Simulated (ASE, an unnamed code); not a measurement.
# A ladder of settings on NaH9C4O7 (P-1) (84 atoms), part 3 of 3

Aim: see how far forces, energy, pressure and gap of NaH9C4O7 (P-1) (84 atoms) move when the settings change, and what each change costs. A setting counts as converged where the r.m.s. difference of forces stays under 1 % of the r.m.s. force.

unnamed code; Kohn-Sham DFT, PBE+D3(BJ), PAW (set soft_2), plane waves.

So far. Step 7 (Functional RPBE+D3(BJ)): Forces differ from the reference by 82 meV/Å r.m.s., 17 % of their size; the pressure by +0.026 GPa and the gap by +0.034 eV. Step 8 (Cutoff 500 eV): Forces differ from the reference by 5.1 meV/Å r.m.s., 1.1 % of their size, over a tolerance of 1 %; the energy by -3.7 meV/atom and the pressure by -0.022 GPa. This is the tighter run, so the reference isn't converged in this setting (nor is this run shown to be).

### 9. Other settings

Changed here: scf.occupations.method = "tetrahedron" and scf.occupations.width removed.

The input, input.yaml:

```yaml
crystal:
  lattice:
    - [11.912, 0.0, 0.0]
    - [-1.13193, 6.29098, 0.0]
    - [-0.30376, -2.8479, 10.85864]
  atoms:
    [... the 84 atom lines of step 2 ...]
kpoints:
  mp_grid: { grid: [1, 2, 1] }
hamiltonian:
  xc: pbe
  dispersion: d3bj
scf:
  occupations: { method: tetrahedron }
output:
  forces: true
  stress: true
  populations: intrinsic
  dos:
    method: { smearing: { sigma: 0.15 } }
    de: 0.1
    projected: { site_lists: { C: [C], H: [H], Na: [Na], O: [O] } }
  eigenvalues: true
```

Launch:

```console
dft run input.yaml --threads 4 --pin off --max-ram 8192MiB --backend cpu --events-out ev --progress --plain --runs-dir out
```

Numbers of over 12 decimals in the logs are rounded to 6 here.

Log:

```text
Warning: output.forces, output.stress, relax.cell or npt_langevin: where a Kohn–Sham band that disperses or a degenerate level is filled in part under the method tetrahedron, the forces or the stress that this run publishes need not agree with its energy (scf.occupations.method in the input reference, under Limitations); prefer a smearing scheme for the forces or the stress
band count auto-derived: 240 (N_el = 304.0; filled up to band 152; 236 by the electrons, moments and atoms)
[...]
Crystal: 84 atoms, lattice volume = 813.726 Å³
Basis set: ecut = 420 eV, 15905 PW (Γ), exchange–correlation on 160×90×160 points (8 copies of the dense FFT grid, shifted against one another)
Bands: 240, of which v1, the nominal top of the filled ones, is band 152 counted from 1 (151 counted from 0)
Symmetry: 4 space group operations
[...]
k-points: 2
[...]
SCF iter   1: F=—  HF=-26434.173666 eV  |F-HF|=—  |Δ(HF+E_count)|=         —  Δρ=5.55e-3  dr2=6.44e-1  ethr=1.77e-3  ⟨swp⟩=6.5  Hψ=2286  notcnv=0  defer=14
[...]
SCF iter   9: F=—  HF=-26433.914504 eV  |F-HF|=—  |Δ(HF+E_count)|=   1.15e-6  Δρ=7.48e-6  dr2=3.49e-7  ethr=4.89e-10  ⟨swp⟩=2.0  Hψ=616  notcnv=0  defer=168
SCF iter  10: F=-26433.914504 eV  HF=-26433.914504 eV  |F-HF|=2.69e-8  |Δ(HF+E_count)|=   1.52e-7  Δρ=2.49e-6  dr2=4.70e-8  ethr=3.29e-11  ⟨swp⟩=10.0  Hψ=2574  notcnv=0
SCF 1 converged in 10 iterations: F = -26433.914504 eV  dr2 = 4.70e-8
[...]
SCF converged after 10 iterations
[...]
Free energy (F): -26433.914504 eV
[...]
Internal energy: -26433.914504 eV  (E = F + TS)
E sigma→0 (E₀):  -26433.914504 eV
Fermi energy:    -0.278287 eV
[...]
Σ components = -26433.914504   (vs F -26433.914504, Δ=0.00e0)
--- Forces (eV/Å), atoms counted from 1 ---
  atom   1  Na     0.02940823     0.05858354     0.08667588
  atom   2  Na    -0.02940823    -0.05858354    -0.08667588
  atom   3  H     -0.25885671    -0.05656127    -1.15401355
  atom   4  H      0.25885671     0.05656127     1.15401355
[...]
atom  84  O     -0.02405248    -0.62799906    -0.18177475
  max |Σ_I F_I| component: 8.88e-16 eV/Å
--- Stress (GPa, compression-positive) ---
        1.983914      -0.026669       0.567532
       -0.026668      -0.181765      -0.302051
        0.567529      -0.302051       4.861387
  P = ⅓ Tr σ = 2.2212 GPa (22.212 kbar)
--- Band table (eV) ---
[...]
--- intrinsic populations: 84 sites ---
  site symbol       q [e]
     0     Na      8.2342
     1     Na      8.2342
     2      H      0.6316
[...]
83      O      6.8189
  spilling = 0.000000 (of n_electrons = 304.000000)
```

It took 6.7 s on 4 threads of Intel Xeon Platinum 8488C (Sapphire Rapids), shared host; peak memory 2 GiB.

The program notes that the band table was not solved further than the SCF left it. Further notices: product built on unsolved table; tetrahedron derivatives may miss energy slope.

Forces differ from the reference by 0.005 meV/Å r.m.s., 0.001 % of their size, well within a tolerance of 1 %.

### 10. All settings compared

Differences are against the plane-wave reference (Kohn-Sham DFT, PBE+D3(BJ), PAW (set soft_2), plane waves), whose r.m.s. force component is 0.472 eV/Å. Energies are set beside the reference only for runs with its functional, potentials and electron count. The program adds a Pulay correction for the finite basis to its stress, so pressure follows the cutoff otherwise than in a code without one. Times are for 4 threads of Intel Xeon Platinum 8488C (Sapphire Rapids), shared host. The reference's time includes ELF and grids, which some other runs skip.

```
                                                                     run  Δ force, r.m.s. (meV/Å)  share of r.m.s. force (%)  Δ energy (meV/atom)  Δ pressure (GPa)  Δ gap (eV)  cycles     time  host memory (GiB)
                                                               reference                        -                          -                    -                 -           -      10    9.1 s                2.0
                                                           Γ point alone                     23.3                       4.94                 2.59            0.0461     -8.0e-4      10    4.6 s               0.98
                                             own harder PAW set (930 eV)                     8.91                       1.89                    -           -0.0286      0.0033      12     32 s                6.3
                                                           cutoff 300 eV                     83.5                       17.7                  200             0.543      0.0057      11    5.8 s                1.4
                                                 functional HSE06+D3(BJ)                      395                       83.6                    -             -3.42        1.66      21  3.7 min                4.5
                                                  functional RPBE+D3(BJ)                     82.3                       17.4                    -            0.0265      0.0339      10    8.3 s                2.0
                                                           cutoff 500 eV                     5.08                       1.08                -3.66           -0.0224      6.0e-4      10     11 s                2.5
scf.occupations.method = "tetrahedron" and scf.occupations.width removed                    0.005                      0.001                    0                 0           0      10    6.7 s                2.0
```

### 11. The reference in detail

The comparisons rest on this run, so its electronic structure is set out here.

Neighbours are counted within 1.21 Å (H-O), 1.34 Å (H-C), 1.73 Å (O-C), 2.88 Å (O-Na), 1.85 Å (C-C).

Length of the force by element and coordination:

| element | coordination | atoms | mean length of the force (eV/Å) | spread | least | most |
| --- | --- | --- | --- | --- | --- | --- |
| C | all | 16 | 0.996 | 0.154 | 0.777 | 1.21 |
| H | all | 36 | 0.395 | 0.313 | 0.102 | 1.18 |
| Na | all | 4 | 0.109 | 0 | 0.109 | 0.109 |
| O | all | 28 | 0.928 | 0.482 | 0.290 | 1.49 |
| O | 1 | 8 | 1.13 | 0.353 | 0.781 | 1.49 |
| O | 2 | 8 | 1.44 | 0.0087 | 1.44 | 1.45 |
| O | 3 | 4 | 0.399 | 0 | 0.399 | 0.399 |
| O | 4 | 8 | 0.472 | 0.182 | 0.290 | 0.654 |

Intrinsic-atomic-orbital charges by element and coordination:

| element | coordination | atoms | mean charge (e) | spread | least | most |
| --- | --- | --- | --- | --- | --- | --- |
| C | all | 16 | 0.156 | 0.363 | -0.216 | 0.524 |
| H | all | 36 | 0.338 | 0.073 | 0.195 | 0.384 |
| Na | all | 4 | 0.766 | 0 | 0.766 | 0.766 |
| O | all | 28 | -0.633 | 0.149 | -0.819 | -0.483 |
| O | 1 | 8 | -0.521 | 0.0061 | -0.527 | -0.515 |
| O | 2 | 8 | -0.488 | 0.0048 | -0.493 | -0.483 |
| O | 3 | 4 | -0.789 | 0 | -0.789 | -0.789 |
| O | 4 | 8 | -0.811 | 0.0077 | -0.819 | -0.803 |

States in the cell by windows of 1 eV, zero at the Fermi level; the larger projections on atomic orbitals stand beside the total:

```csv
from (eV),to (eV),total,O p,C p,H s
-10,-9,7.2,1.8,4.0,0.5
-9,-8,9.6,5.4,1.4,2.0
-8,-7,28.0,16.1,3.8,5.5
-7,-6,20.6,11.4,6.3,0.9
-6,-5,22.3,10.2,8.0,2.6
-5,-4,23.2,17.2,1.8,1.5
-4,-3,12.8,10.2,1.2,0.4
-3,-2,37.8,31.4,5.5,0.2
-2,-1,30.4,26.9,2.2,0.5
-1,1,0.0,0.0,0.0,0.0
1,2,5.3,1.5,3.7,0.0
2,3,2.7,0.8,1.8,0.0
3,4,0.0,0.0,0.0,0.0
4,5,8.9,2.5,4.7,0.5
```

Between -26 and -10 eV lie 104 more states.

The levels nearest the highest filled one (over half full), pooled over k-points and spins:

```csv
level less the highest filled one (eV),occupation
-0.0181,2
-0.0175,2
-0.0167,2
-0.0145,2
-0.007,2
0,2
3.09,0
3.28,0
3.37,0
3.41,0
3.42,0
3.52,0
```

ELF in the bc plane at fractional x = 0.112, with atoms of Na and H and C and O within 0.2 Å of it. It is the smooth field of the valence electrons, not physical close to the nuclei.

Ten even steps from '_' (0.00) to '@' (0.95), each cell a mean:
```
____..::::..______..++**##++**##**::
__--******++::____..==##%%####**--__
..++%%%%##++::____::++%%@@@@##==..__
..==****++::______::++++++++==::____
____....________..==**######++::____
______....______::**##++++##**--____
__--####++--::..::##%%####%%++::____
::##@@@@##****::..**%%%%##==..______
::**%%%%####**::__::--::......______
..++%%%%%%**--________::++##++::____
__--++****--..______..==######++::__
__..________________::==**%%%%##::__
++++==..____....____==**######==__--
====++....**####==..--======::__::**
++++::..##@@%%@@%%--..__________::**
::....**@@##==##%%++..____________..
____--##%%##**##++--________....____
____..==**##**==::________..::::..__
______..::::::..____________________
__________________________..::::::..
..____________________..--++****++--
::__________________..==**==::==**++
::__________________==**##====**##**
..________________..++##%%@@@@@@%%**
```
Columns run along b (6.4 Å), rows up along c (11.2 Å). Atoms in or near the plane, at fractional coordinates: Na at (0.04, 0.43), H at (0.14, 0.68), C at (0.78, 0.08), O at (0.64, 0.74), O at (0.34, 0.34).

Valence density in the bc plane at fractional x = 0.112, with atoms of Na and H and C and O within 0.2 Å of it. It is the smooth field of the valence electrons, not physical close to the nuclei.

Ten steps, logarithmic in the rise over the least value, from '0' (0 e/Å³) to '9' (14 e/Å³), each cell a mean:
```
000110000013455320
001221000013554310
012221000024553200
001110000134542100
000000000245652100
000000001367752100
012321111367742000
035543211245420000
135653210011110000
124542100001221100
012210000001333100
111000000012343210
774100000012332113
996111222111110027
873135664110000026
211257874100000001
000257753100000000
000134421000000000
000011100000001100
000000000000012210
000000000000134421
000000000001355531
000000000002455531
000000000012455421
```
Columns run along b (6.4 Å), rows up along c (11.2 Å). Atoms in or near the plane, at fractional coordinates: Na at (0.04, 0.43), H at (0.14, 0.68), C at (0.78, 0.08), O at (0.64, 0.74), O at (0.34, 0.34).

Mean intrinsic-atomic-orbital charges: C +0.16, H +0.34, Na +0.77, O -0.63 e. The largest share in the top eV of filled states is O p (87 % of the projected weight), and in the lowest eV of empty states C p (70 % of the projected weight).

### 12. Structure statistics

Bonds and neighbours are counted at the geometry of the runs.

Density 1.57 g/cm³, 9.687 Å³ an atom.

g(r), total and by pair (bins of 0.2 Å):

| r (Å) | total | H-H | H-O | H-C | H-Na | O-O | O-C |
| --- | --- | --- | --- | --- | --- | --- | --- |
| 0.90 | 2.31 | 0.00 | 8.10 | 0.00 | 0.00 | 0.00 | 0.00 |
| 1.10 | 0.98 | 0.00 | 1.23 | 3.89 | 0.00 | 0.00 | 0.00 |
| 1.30 | 1.13 | 0.00 | 0.00 | 0.00 | 0.00 | 0.00 | 7.29 |
| 1.50 | 0.83 | 1.67 | 0.64 | 0.00 | 0.00 | 0.00 | 0.00 |
| 1.70 | 0.26 | 0.76 | 0.41 | 0.00 | 0.00 | 0.00 | 0.00 |
| 1.90 | 0.61 | 0.00 | 1.77 | 0.60 | 0.00 | 0.00 | 0.00 |
| 2.10 | 0.40 | 0.00 | 0.00 | 1.99 | 0.00 | 0.70 | 0.00 |
| 2.30 | 0.68 | 1.11 | 0.00 | 0.43 | 0.00 | 0.67 | 1.58 |
| 2.50 | 1.05 | 1.23 | 0.60 | 1.06 | 0.00 | 0.56 | 0.49 |
| 2.70 | 0.54 | 0.81 | 0.51 | 0.92 | 1.17 | 0.43 | 0.00 |
| 2.90 | 0.84 | 0.73 | 0.62 | 0.26 | 5.37 | 1.99 | 0.33 |
| 3.10 | 0.97 | 0.94 | 1.08 | 0.24 | 3.78 | 1.32 | 1.21 |
| 3.30 | 1.28 | 0.80 | 2.25 | 0.84 | 0.81 | 0.76 | 1.33 |
| 3.50 | 1.46 | 1.30 | 1.16 | 2.01 | 1.43 | 2.33 | 1.16 |
| 3.70 | 1.32 | 1.41 | 1.14 | 1.82 | 0.00 | 1.35 | 1.71 |
| 3.90 | 0.99 | 0.93 | 0.84 | 1.34 | 0.58 | 0.55 | 1.50 |
| 4.10 | 1.16 | 0.84 | 1.62 | 1.32 | 0.00 | 1.08 | 0.86 |
| 4.30 | 1.23 | 1.08 | 1.67 | 1.08 | 0.99 | 0.89 | 0.94 |
| 4.50 | 0.96 | 1.54 | 0.51 | 0.77 | 1.33 | 0.81 | 0.99 |
| 4.70 | 0.88 | 1.12 | 0.81 | 0.81 | 0.41 | 0.74 | 0.52 |
| 4.90 | 0.82 | 0.93 | 0.59 | 0.66 | 0.78 | 1.05 | 0.95 |
| 5.10 | 0.90 | 0.58 | 1.08 | 0.86 | 0.35 | 0.64 | 1.45 |
| 5.30 | 0.84 | 0.61 | 0.82 | 0.89 | 3.50 | 0.53 | 0.41 |
| 5.50 | 0.93 | 0.93 | 1.11 | 0.59 | 0.58 | 0.82 | 1.04 |
| 5.70 | 0.77 | 0.68 | 0.75 | 0.98 | 1.11 | 0.91 | 0.53 |
| 5.90 | 0.99 | 1.36 | 0.70 | 0.65 | 0.77 | 1.46 | 0.58 |
| 6.10 | 1.19 | 1.35 | 1.66 | 1.02 | 1.20 | 0.85 | 0.93 |
| 6.30 | 1.02 | 1.17 | 0.68 | 1.08 | 1.12 | 1.36 | 0.95 |

Bonds by pair of elements; cutoffs follow the first minimum of g(r), held within bounds set by covalent radii, and pairs that aren't listed don't count as bonded:

```
pair A-B  cutoff (Å)  bonds  mean length (Å)  spread (Å)  shortest (Å)  B about A  A about B
     H-O        1.21     28            0.987       0.009         0.983      0.778          1
     H-C        1.34      8             1.09           0          1.09      0.222        0.5
     O-C        1.73     16             1.26        0.03          1.22      0.571          1
    O-Na        2.88     24             2.42       0.031          2.38      0.857          6
     C-C        1.85     12             1.44       0.078          1.33        1.5        1.5
```

How many atoms have how many bonded neighbours:

| element | mean | 1 | 2 | 3 | 4 | 6 |
| --- | --- | --- | --- | --- | --- | --- |
| C | 3 | 0 | 0 | 16 | 0 | 0 |
| H | 1 | 36 | 0 | 0 | 0 | 0 |
| Na | 6 | 0 | 0 | 0 | 0 | 4 |
| O | 2.43 | 8 | 8 | 4 | 8 | 0 |

Bond angles, per cent of each kind in bins of 5°:

| angle (°) | O-Na-O | H-O-Na | C-C-O | C-C-H | H-O-H |
| --- | --- | --- | --- | --- | --- |
| 80–85 | 26.7 | 0.0 | 0.0 | 0.0 | 0.0 |
| 85–90 | 13.3 | 0.0 | 0.0 | 0.0 | 0.0 |
| 90–95 | 20.0 | 0.0 | 0.0 | 0.0 | 0.0 |
| 95–100 | 13.3 | 0.0 | 0.0 | 0.0 | 0.0 |
| 100–105 | 6.7 | 20.0 | 0.0 | 0.0 | 33.3 |
| 105–110 | 0.0 | 20.0 | 0.0 | 0.0 | 33.3 |
| 110–115 | 0.0 | 10.0 | 0.0 | 50.0 | 33.3 |
| 115–120 | 0.0 | 20.0 | 75.0 | 50.0 | 0.0 |
| 120–125 | 0.0 | 20.0 | 25.0 | 0.0 | 0.0 |
| 125–130 | 0.0 | 10.0 | 0.0 | 0.0 | 0.0 |
| 130–135 | 0.0 | 0.0 | 0.0 | 0.0 | 0.0 |
| 135–140 | 0.0 | 0.0 | 0.0 | 0.0 | 0.0 |
| 140–145 | 0.0 | 0.0 | 0.0 | 0.0 | 0.0 |
| 145–150 | 0.0 | 0.0 | 0.0 | 0.0 | 0.0 |
| 150–155 | 0.0 | 0.0 | 0.0 | 0.0 | 0.0 |
| 155–160 | 0.0 | 0.0 | 0.0 | 0.0 | 0.0 |
| 160–165 | 6.7 | 0.0 | 0.0 | 0.0 | 0.0 |
| 165–170 | 0.0 | 0.0 | 0.0 | 0.0 | 0.0 |
| 170–175 | 6.7 | 0.0 | 0.0 | 0.0 | 0.0 |
| 175–180 | 6.7 | 0.0 | 0.0 | 0.0 | 0.0 |

Bond angles (no mean is given where the spread exceeds 20°):

```csv
angle,count,mean (°),spread (°)
O-Na-O,60,-,-
H-O-Na,40,114,8.9
C-C-O,16,119,1.2
C-C-H,16,114,2.2
H-O-H,12,106,3.1
```

Hydrogen bonds between water molecules (O–O under 3.5 Å, H–O···O angle under 30°):

| hydrogen bonds to other water | molecules |
| --- | --- |
| 0 | 4 |
| 1 | 8 |

First shells of the ions:

```
ion  count                 shell  mean number
 Na      4  water O within 3.1 A            5
```

Bond length by coordination (bonds to H left out):

```csv
element,coordination,atoms,mean bond length (Å)
O,1,8,1.25
O,2,8,1.63
O,3,4,2.39
O,4,8,2.43
```

With the cutoffs above, all C atoms have 3, all H atoms have 1 and all Na atoms have 6 bonded neighbours. The 12 water molecules hold 0.67 hydrogen bonds each to other water on average, with a mean O–O distance of 2.85 Å. Ion shells in this frame: Na 5.0 (water O within 3.1 Å).

Local excerpt of 10 atoms (numbers count through the whole input) about O33, which bears the longest force; x, y, z are measured from there.

```
atom      x      y      z  distance (Å)  bonds  intrinsic-atomic-orbital charge (e)     Fx     Fy  Fz (eV/Å)
 O33   0.00   0.00   0.00          0.00      1                                -0.53  -0.65  -0.03      -1.33
 C27   0.50   0.01   1.14          1.25      3                                 0.51  -0.04   0.09       1.02
 H56  -1.67   0.25  -0.53          1.77      1                                 0.37   0.15  -0.06       0.22
 H11  -0.06  -1.72  -0.88          1.93      1                                 0.38   0.11  -0.07      -0.09
 H17   0.52   0.98  -1.61          1.96      1                                 0.38   0.10  -0.36      -0.40
 O35   1.74   0.03   1.36          2.21      1                                -0.52   0.75   0.07      -0.19
 C25  -0.45  -0.02   2.30          2.34      3                                -0.20  -0.13   0.04      -0.96
  H7  -1.49  -0.02   1.97          2.47      1                                 0.20  -0.09  -0.03       0.03
 O82  -2.58   0.37  -0.90          2.75      3                                -0.79  -0.08  -0.06      -0.39
 H16   2.75   0.18  -0.16          2.77      1                                 0.37  -0.06  -0.01       0.26
```

The column of bonds counts only the pairs H-O within 1.21 Å, H-C within 1.34 Å, O-C within 1.73 Å, O-Na within 2.88 Å, C-C within 1.85 Å; other neighbours, such as metal atoms beside each other in a compound, aren't counted, and periodic images can show an atom twice.

### 13. Summary of results

* free energy per atom: -314.6895 eV/atom
* density: 1.568 g/cm³
* pressure: 2.221 GPa
* r.m.s. force component: 0.4718 eV/Å
* gap (highest filled to lowest empty level): 3.093 eV
* wall time of the 8 DFT runs: 4.9 min

**Reading.** Tightening the reference moves its forces by 1.1 % with a cutoff of 500 eV, so it isn't converged in the basis. No finished run tests a denser k-mesh on its own, so convergence there is open. Of the other numerical variants, scf.occupations.method = "tetrahedron" and scf.occupations.width removed (0.001 %) stays within 1 % of the reference; Γ point alone (4.9 %) and cutoff 300 eV (18 %) lie over 1 %. Among the changes of functional, dispersion, potentials or spin set against this reference, functional HSE06+D3(BJ) moves the forces most, by 395 meV/Å r.m.s. (84 %). The gap changes by +1.66 eV with HSE06 (besides, the parameters of the dispersion term change with the functional).

The highest filled and lowest empty levels differ by 3.09 eV on the run's k-points; the mesh holds the band edges only if they fold onto it, so the gap at this level can be narrower or closed, while semilocal functionals tend to narrow gaps against experiment. With the cutoffs above, all C atoms have 3, all H atoms have 1 and all Na atoms have 6 bonded neighbours. The 12 water molecules hold 0.67 hydrogen bonds each to other water on average, with a mean O–O distance of 2.85 Å.

**Limits.** The geometry starts from published positions and isn't relaxed at this level: its force components are 0.47 eV/Å r.m.s. The stress is far from hydrostatic: its diagonal is 2.0, -0.2, 4.9 GPa, compression counted positive. The pressure of 2.2 GPa belongs to a cell and atoms that aren't relaxed at this level.

[Logs are printed without paths, hosts, clocks, repeated set-up lines and the standing remarks that a program may print on its own settings, such as how far it seeks lower states.]

[Hosts, paths, dates, database ids (printed as entryN), source tags and the programs' standing remarks are cut or masked in the printed files.]
